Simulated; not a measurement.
# KSbO3 (R-3) as a reference phase

A reference phase for chemical potentials: KSbO3 (R-3).

Calculated with an electronic-structure code; plane-wave PAW DFT, PBEsol; relaxation of a reference phase for chemical potentials; PAW set soft_1.

### 1. The starting structure

The structure is trigonal, space group R-3 (No. 148). Conventional cell: a = 5.398 Å, b = 5.398 Å, c = 18.267 Å, α = 90.00°, β = 90.00°, γ = 120.00°. Nearest to K lie 6 O at 2.59 to 2.87 Å. Nearest to Sb lie 6 O at 2.00 to 2.02 Å. O has 2 Sb at 2.00 to 2.02 Å and 2 K at 2.59 to 2.87 Å nearest. Farther neighbours and most contacts between anions are not listed.

### 2. Reference phase

Lattice and positions are set free, within the symmetry that the program keeps.

pbesol/input.yaml

```yaml
crystal:
  lattice:
    - [2.698911, 1.558217, 6.0891139]
    - [-2.698911, 1.558217, 6.0891139]
    - [0.0, -3.1164339, 6.0891139]
  atoms:
    - { symbol: K, position: [0.64183221, 0.64183221, 0.64183221] }
    - { symbol: K, position: [0.35816779, 0.35816779, 0.35816779] }
    - { symbol: Sb, position: [0.16389154, 0.16389154, 0.16389154] }
    - { symbol: Sb, position: [0.83610846, 0.83610846, 0.83610846] }
    - { symbol: O, position: [0.44276345, 0.03703455, 0.8331317] }
    - { symbol: O, position: [0.55723655, 0.96296545, 0.1668683] }
    - { symbol: O, position: [0.03703455, 0.8331317, 0.44276345] }
    - { symbol: O, position: [0.96296545, 0.1668683, 0.55723655] }
    - { symbol: O, position: [0.8331317, 0.44276345, 0.03703455] }
    - { symbol: O, position: [0.1668683, 0.55723655, 0.96296545] }
basis:
  ecutwfc: 420
  xc_grid: 2
hamiltonian:
  xc: pbesol
  pseudopotentials: { kind: paw, paw: { folder: soft_1 }, xc_functional: pbe }
kpoints:
  mp_grid: { grid: [6, 6, 6] }
scf:
  occupations: { method: fermi_dirac, width: 0.01 }
  max_iter: 150
output:
  forces: true
  stress: true
relax:
  f_tol: 0.01
  max_steps: 60
  cell: {}
checkpoint:
  write: "../pbesol.run"
  compress: false
  write_wavefunctions: false
  write_every: 100000
```

Command:

```bash
dft run input.yaml --threads 4 --pin off --max-ram 7536MiB --backend cpu --events-out ev --progress --plain --runs-dir out
```

Numbers of over 12 decimals in the logs are rounded to 6 here.

The program printed:

```text
[... repeated set-up lines and file paths are left out, and long positions are rounded to six places ...]
Engine: dft, aarch64-unknown-linux-gnu
Pseudopotentials: kind: paw
Pseudopotential: K, paw, valence charge 9, recommended cutoff 420 eV (normal), soft_1/K.paw
Pseudopotential: Sb, paw, valence charge 15, recommended cutoff 420 eV (normal), soft_1/Sb.paw
Pseudopotential: O, paw, valence charge 6, recommended cutoff 420 eV (normal), soft_1/O.paw
Functional definition: PBEsol
  exchange = pbesol_x
  correlation = pbesol_c
Crystal: 10 atoms, lattice volume = 153.646 Å³
Basis set: ecut = 420 eV, 2991 PW (Γ), exchange–correlation on 96×96×96 points (8 copies of the dense FFT grid, shifted against one another)
Bands: 52, of which v1, the nominal top of the filled ones, is band 42 counted from 1 (41 counted from 0)
Symmetry: 6 space group operations
Space group: R-3 (ITA 148), of the structure as read, at distance tolerance 5.4e-5 Å
k-points: 40 of 216
Non-local potential: K, projectors of the file, l = 0: 3, l = 1: 2, l = 2: 2
Non-local potential: Sb, projectors of the file, l = 0: 2, l = 1: 2, l = 2: 2, l = 3: 1
Non-local potential: O, projectors of the file, l = 0: 2, l = 1: 2, l = 2: 1
PAW form: soft (Blöchl's): semilocal exchange-correlation on the pseudo side does not see the compensation charge
PAW frozen core: K, regenerated for the run's functional, and the local potential with it (the file was generated under x = pbe(κ = 0.804, μ = 0.219515), c = pbe(β = 0.066725))
PAW frozen core: Sb, regenerated for the run's functional, and the local potential with it (the file was generated under x = pbe(κ = 0.804, μ = 0.219515), c = pbe(β = 0.066725))
PAW frozen core: O, regenerated for the run's functional, and the local potential with it (the file was generated under x = pbe(κ = 0.804, μ = 0.219515), c = pbe(β = 0.066725))
PAW one-centre angular grid: K, 110 points (default); XC on 64 Gauss nodes
PAW one-centre angular grid: Sb, 590 points (default); XC on 64 Gauss nodes
PAW one-centre angular grid: O, 110 points (default); XC on 64 Gauss nodes
Initial density: superposition of atomic densities (chi_scale 0.1, normalization cell, long waves kept (reshape's long-wave potential 0.14 eV rms))
Initial wavefunctions: pseudopotential atomic-orbital guess
Functional: x = pbesol(κ = 0.804, μ = 0.123457), c = pbesol(β = 0.046)
SCF iter   1: F=—  HF=-19218.822237 eV  |F-HF|=—  |Δ(HF+E_count)|=         —  Δρ=6.30e-2  dr2=1.11e1  ethr=3.10e-3  ⟨swp⟩=8.1  Hψ=9535  notcnv=0  defer=11
preconditioner: auto → Resta (q_TF=auto, 2.467 Å⁻¹)  ε∞=3.0  [insulator: Δε(μ)=2.813 eV  Ē_g=18.737 eV  σ=0.010 eV  W_gap=1.00  n_scr=34 (ndim 8)  ℏωp=26.8 eV  f_vac=0.053  D(μ)=0.00/eV (n_scr^D=0)  ε∞_Penn≈3.0]
SCF iter   2: F=—  HF=-19215.657664 eV  |F-HF|=—  |Δ(HF+E_count)|=    3.16e0  Δρ=3.14e-2  dr2=2.50e0  ethr=3.10e-3  ⟨swp⟩=4.4  Hψ=4916  notcnv=0  defer=73
SCF iter   3: F=—  HF=-19214.807571 eV  |F-HF|=—  |Δ(HF+E_count)|=   8.50e-1  Δρ=6.86e-3  dr2=9.98e-2  ethr=2.98e-3  ⟨swp⟩=6.3  Hψ=5990  notcnv=0  defer=65
SCF iter   4: F=—  HF=-19214.801219 eV  |F-HF|=—  |Δ(HF+E_count)|=   6.35e-3  Δρ=4.06e-3  dr2=2.22e-2  ethr=1.19e-4  ⟨swp⟩=6.0  Hψ=4594  notcnv=0  defer=69
SCF iter   5: F=—  HF=-19214.798531 eV  |F-HF|=—  |Δ(HF+E_count)|=   2.69e-3  Δρ=1.41e-3  dr2=2.72e-3  ethr=2.64e-5  ⟨swp⟩=4.3  Hψ=4095  notcnv=0  defer=66
SCF iter   6: F=—  HF=-19214.799387 eV  |F-HF|=—  |Δ(HF+E_count)|=   8.56e-4  Δρ=2.57e-4  dr2=1.71e-4  ethr=3.24e-6  ⟨swp⟩=4.1  Hψ=3736  notcnv=0  defer=65
SCF iter   7: F=—  HF=-19214.799735 eV  |F-HF|=—  |Δ(HF+E_count)|=   3.48e-4  Δρ=7.70e-5  dr2=1.77e-5  ethr=2.03e-7  ⟨swp⟩=3.0  Hψ=3461  notcnv=0  defer=65
SCF iter   8: F=—  HF=-19214.799910 eV  |F-HF|=—  |Δ(HF+E_count)|=   1.74e-4  Δρ=1.66e-5  dr2=7.04e-7  ethr=2.11e-8  ⟨swp⟩=2.0  Hψ=3531  notcnv=0  defer=65
SCF iter   9: F=-19214.799912 eV  HF=-19214.799912 eV  |F-HF|=6.07e-8  |Δ(HF+E_count)|=   2.61e-6  Δρ=3.43e-6  dr2=2.45e-8  ethr=1.19e-10  ⟨swp⟩=5.0  Hψ=7949  notcnv=0
SCF 1 converged in 9 iterations: F = -19214.799912 eV  dr2 = 2.45e-8
  greatest PAW one-centre occupation: 0.999 electrons in one spin orbital (limit 2), on the Sb atom at site 3 (counted from 0), in its partial waves of l = 2
relax step   1: F+E_penalty+E_count = -19214.79991220 eV  Δ(F+E_penalty+E_count) = +0.000e0 eV  max|allowed force component| = 2.729e-1 eV/Å  Δτ_max = 0.0000 Å  P = +1.283 GPa  Ω = 153.646 Å³  (9 SCF iters, dr2 threshold 1.00e-7 eV, accepted)
[... the SCF cycles and remarks between the steps are left out from here to the last step ...]
relax step   2: F+E_penalty+E_count = -19214.81304306 eV  Δ(F+E_penalty+E_count) = -1.313e-2 eV  max|allowed force component| = 3.863e-2 eV/Å  Δτ_max = 0.0312 Å  P = +0.477 GPa  Ω = 153.418 Å³  energy of the carried Pulay correction = +4.456e-4 eV  (5 SCF iters, dr2 threshold 1.00e-6 eV, accepted)
relax step   3: F+E_penalty+E_count = -19214.81303846 eV  Δ(F+E_penalty+E_count) = +4.603e-6 eV  max|allowed force component| = 1.613e-2 eV/Å  Δτ_max = 0.0040 Å  P = -0.035 GPa  Ω = 154.379 Å³  energy of the carried Pulay correction = -1.429e-3 eV  (5 SCF iters, dr2 threshold 1.00e-6 eV, accepted)
relax step   4: F+E_penalty+E_count = -19214.81345797 eV  Δ(F+E_penalty+E_count) = -4.195e-4 eV  max|allowed force component| = 5.810e-3 eV/Å  Δτ_max = 0.0046 Å  P = +0.010 GPa  Ω = 154.298 Å³  energy of the carried Pulay correction = -1.272e-3 eV  (4 SCF iters, dr2 threshold 6.83e-8 eV, accepted)
Initial wavefunctions: pseudopotential atomic-orbital guess (no wavefunctions were taken with the density)
iter 1 solved again at ethr=2.27e-7 eV; its pass at ethr=3.10e-3 eV (dr2=1.91e-4 eV) is discarded
SCF iter   1: F=—  HF=-19214.814578 eV  |F-HF|=—  |Δ(HF+E_count)|=         —  Δρ=3.70e-5  dr2=2.27e-7  ethr=2.27e-7  ⟨swp⟩=4.0  Hψ=15231  notcnv=0
SCF iter   2: F=—  HF=-19214.814706 eV  |F-HF|=—  |Δ(HF+E_count)|=   1.28e-4  Δρ=1.88e-5  dr2=5.95e-8  ethr=2.70e-10  ⟨swp⟩=3.1  Hψ=4420  notcnv=0
SCF iter   3: F=—  HF=-19214.814710 eV  |F-HF|=—  |Δ(HF+E_count)|=   4.25e-6  Δρ=2.47e-6  dr2=6.25e-9  ethr=7.09e-11  ⟨swp⟩=2.0  Hψ=3280  notcnv=0
SCF iter   4: F=—  HF=-19214.814710 eV  |F-HF|=—  |Δ(HF+E_count)|=   1.21e-9  Δρ=6.03e-7  dr2=5.81e-10  ethr=7.44e-12  ⟨swp⟩=2.0  Hψ=2781  notcnv=0
SCF iter   5: F=—  HF=-19214.814710 eV  |F-HF|=—  |Δ(HF+E_count)|=  2.69e-10  Δρ=2.54e-7  dr2=1.08e-10  ethr=1.00e-12  ⟨swp⟩=5.0  Hψ=7469  notcnv=0
SCF iter   6: F=-19214.814710 eV  HF=-19214.814710 eV  |F-HF|=3.64e-12  |Δ(HF+E_count)|=  2.66e-10  Δρ=1.58e-7  dr2=3.12e-11  ethr=1.00e-12  ⟨swp⟩=4.9  Hψ=6511  notcnv=0
SCF 5 converged in 6 iterations: F = -19214.814710 eV  dr2 = 3.12e-11
relax step   5: F+E_penalty+E_count = -19214.81471007 eV  Δ(F+E_penalty+E_count) = -1.252e-3 eV  max|allowed force component| = 5.852e-3 eV/Å  Δτ_max = 0.0000 Å  P = +0.024 GPa  Ω = 154.298 Å³  stress off target by 2.42e-2 GPa  SCF on the basis re-selected at this cell (its energy is not comparable with the rows above)  (6 SCF iters)
basis re-selected at this cell: Δ(F+E_penalty+E_count) = -1.252e-3 eV, ΔP = +0.014 GPa vs the last step (what re-selecting the basis moved, of the pressure what is left beyond the Pulay correction that the steps carried, after the strain that the cell walked [...]
SCF converged after 6 iterations
Free energy (F): -19214.814710 eV
Harris-Foulkes:  -19214.814710 eV  (|F-HF|=3.64e-12)
Internal energy: -19214.814710 eV  (E = F + TS)
E sigma→0 (E₀):  -19214.814710 eV
Fermi energy:    6.824243 eV
--- Per-component energies (eV) ---
  E_band       = -610.747138
  E_kinetic    = 1852.269271
  E_local      = -7666.950517  (includes V_loc(G=0)·N_el)
  E_nonlocal   = 1135.103706
  E_hartree    = 3086.401911
  E_xc         = -887.290978
  E_vxc        = -1054.377784  (∫ρ·V_xc dr)
  E_paw        = -11412.473943  (= ΣΔE_a)
  E_vpaw       = -1049.600206  (= ΣTr[D̂ρ^β])
  E_aug_tail   = 0.004894  (compensation charges beyond the density's cutoff)
  E_ewald      = -5322.970262
  E_core_change = 1.091208  (= ΣΔE_core)
  E_smearing   = -0.000000  (= −TS)
  E_closure    = -0.000000  (closes the sum)
  Σ components = -19214.814710   (vs F -19214.814710, Δ=0.00e0)
--- Forces (eV/Å), atoms counted from 1 ---
  atom   1  K      0.00000000     0.00000000     0.00225900
  atom   2  K     -0.00000000    -0.00000000    -0.00225900
  atom   3  Sb     0.00000000     0.00000000     0.00585235
  atom   4  Sb    -0.00000000    -0.00000000    -0.00585235
  atom   5  O      0.00287205    -0.00057536    -0.00300632
  atom   6  O     -0.00287205     0.00057536     0.00300632
  atom   7  O     -0.00193430    -0.00219959    -0.00300632
  atom   8  O      0.00193430     0.00219959     0.00300632
  atom   9  O     -0.00093775     0.00277495    -0.00300632
  atom  10  O      0.00093775    -0.00277495     0.00300632
  max |Σ_I F_I| component: 4.34e-18 eV/Å
--- Stress (GPa, compression-positive) ---
        0.023228      -0.000000      -0.000000
        0.000000       0.023228       0.000000
       -0.000000       0.000000       0.024158
  P = ⅓ Tr σ = 0.0235 GPa (0.235 kbar)
--- Relaxed structure (4 steps of the walk, 4 accepted, 1 SCFs on fresh bases) ---
  F+E_penalty+E_count = -19214.81471007 eV   max|allowed force component| = 5.852e-3 eV/Å   (the final SCF, on the basis selected at the relaxed cell)
  cell:  # Å, volume = 154.2985 Å³
    - [2.707405, 1.563121, 6.076657]
    - [-2.707405, 1.563121, 6.076657]
    - [-3.873035634572739e-19, -3.126242, 6.076657]
  atoms:
    - { symbol: K, position: [0.640404, 0.640404, 0.640404] }
    - { symbol: K, position: [0.359596, 0.359596, 0.359596] }
    - { symbol: Sb, position: [0.163883, 0.163883, 0.163883] }
    - { symbol: Sb, position: [0.836117, 0.836117, 0.836117] }
    - { symbol: O, position: [0.442193, 0.036017, 0.832551] }
    - { symbol: O, position: [0.557807, 0.963983, 0.167449] }
    - { symbol: O, position: [0.036017, 0.832551, 0.442193] }
    - { symbol: O, position: [0.963983, 0.167449, 0.557807] }
    - { symbol: O, position: [0.832551, 0.442193, 0.036017] }
    - { symbol: O, position: [0.167449, 0.557807, 0.963983] }
```

It took 19 s on 4 threads of Arm Neoverse V2, shared host; peak memory 0.67 GiB.

The steps of the relaxation:

```csv
step,energy less that of the first step (eV),largest force component (eV/Å),pressure (GPa),volume (Å³)
1,0.0000,0.2729,1.28,153.65
2,-0.0131,0.0386,0.48,153.42
3,-0.0131,0.0161,-0.04,154.38
4,-0.0135,0.0058,0.01,154.30
5*,-0.0148,0.0059,0.02,154.30
```

Relaxation steps marked * repeat the geometry before them on a plane-wave basis chosen anew for their cell, so energy and pressure can jump there.

The run keeps the 6 symmetry operations that it works with, so distortions that break them were not tested.

```csv
"conventional cell, symmetrised",before,after,change
a (Å),5.398,5.415,+0.3 %
b (Å),5.398,5.415,+0.3 %
c (Å),18.267,18.230,-0.2 %
volume (Å³/atom),15.36,15.43,+0.4 %
```

The atoms that moved most (Å, as changes of fractional coordinates times the final cell):

```csv
atom,dx,dy,dz,length
K2,0.000,0.000,0.026,0.026
K1,0.000,0.000,-0.026,0.026
O7,-0.001,-0.001,-0.013,0.013
O8,0.001,0.001,0.013,0.013
O6,-0.001,0.001,0.013,0.013
O5,0.001,-0.001,-0.013,0.013
O9,0.000,0.001,-0.013,0.013
O10,0.000,-0.001,0.013,0.013
```

The relaxed structure:

```xyz
10
Lattice="2.7074 1.5631 6.0767 -2.7074 1.5631 6.0767 0.0000 -3.1262 6.0767" Properties=species:S:1:pos:R:3 pbc="T T T"
K     0.0000    0.0000   11.6746
K     0.0000    0.0000    6.5554
Sb    0.0000    0.0000    2.9876
Sb    0.0000    0.0000   15.2424
O     1.0997   -1.8553    7.9650
O    -1.0997    1.8553   10.2649
O    -2.1565   -0.0247    7.9650
O     2.1565    0.0247   10.2649
O     1.0569    1.8800    7.9650
O    -1.0569   -1.8800   10.2649
```

Numbers from this step:

| Property | Result |
| --- | --- |
| energy per atom on the program's zero | -1921.4815 eV |

The relaxation ends with a largest force component of 0.0059 eV/Å and a pressure of 0.02 GPa.

### 3. Outcome

| Property | Result |
| --- | --- |
| formation energy from K (bcc), Sb (A7 rhombohedral) and O (O2 molecule) | -1.668 eV/atom |
| volume per atom, start and end | 15.36 and 15.43 Å³ |
| cell vectors at the end, lengths | 6.834, 6.834, 6.834 Å |

The cell grew by 0.4 % in volume. From the first step to the last the energy fell by 0.015 eV, across changes of basis, and the largest move was 0.026 Å (K2 and 1 other atom alike). The energy per atom is on the program's own zero and has a meaning only in differences between runs alike.

[Logs are printed without paths, hosts, clocks, repeated set-up lines and the standing remarks that a program may print on its own settings, such as how far it seeks lower states.]

[Elemental Th, Pa, Ac and Ra were run at their measured lattice, without relaxation.]

[Hosts, paths, dates, database ids (printed as entryN), source tags and the programs' standing remarks are cut or masked in the printed files.]
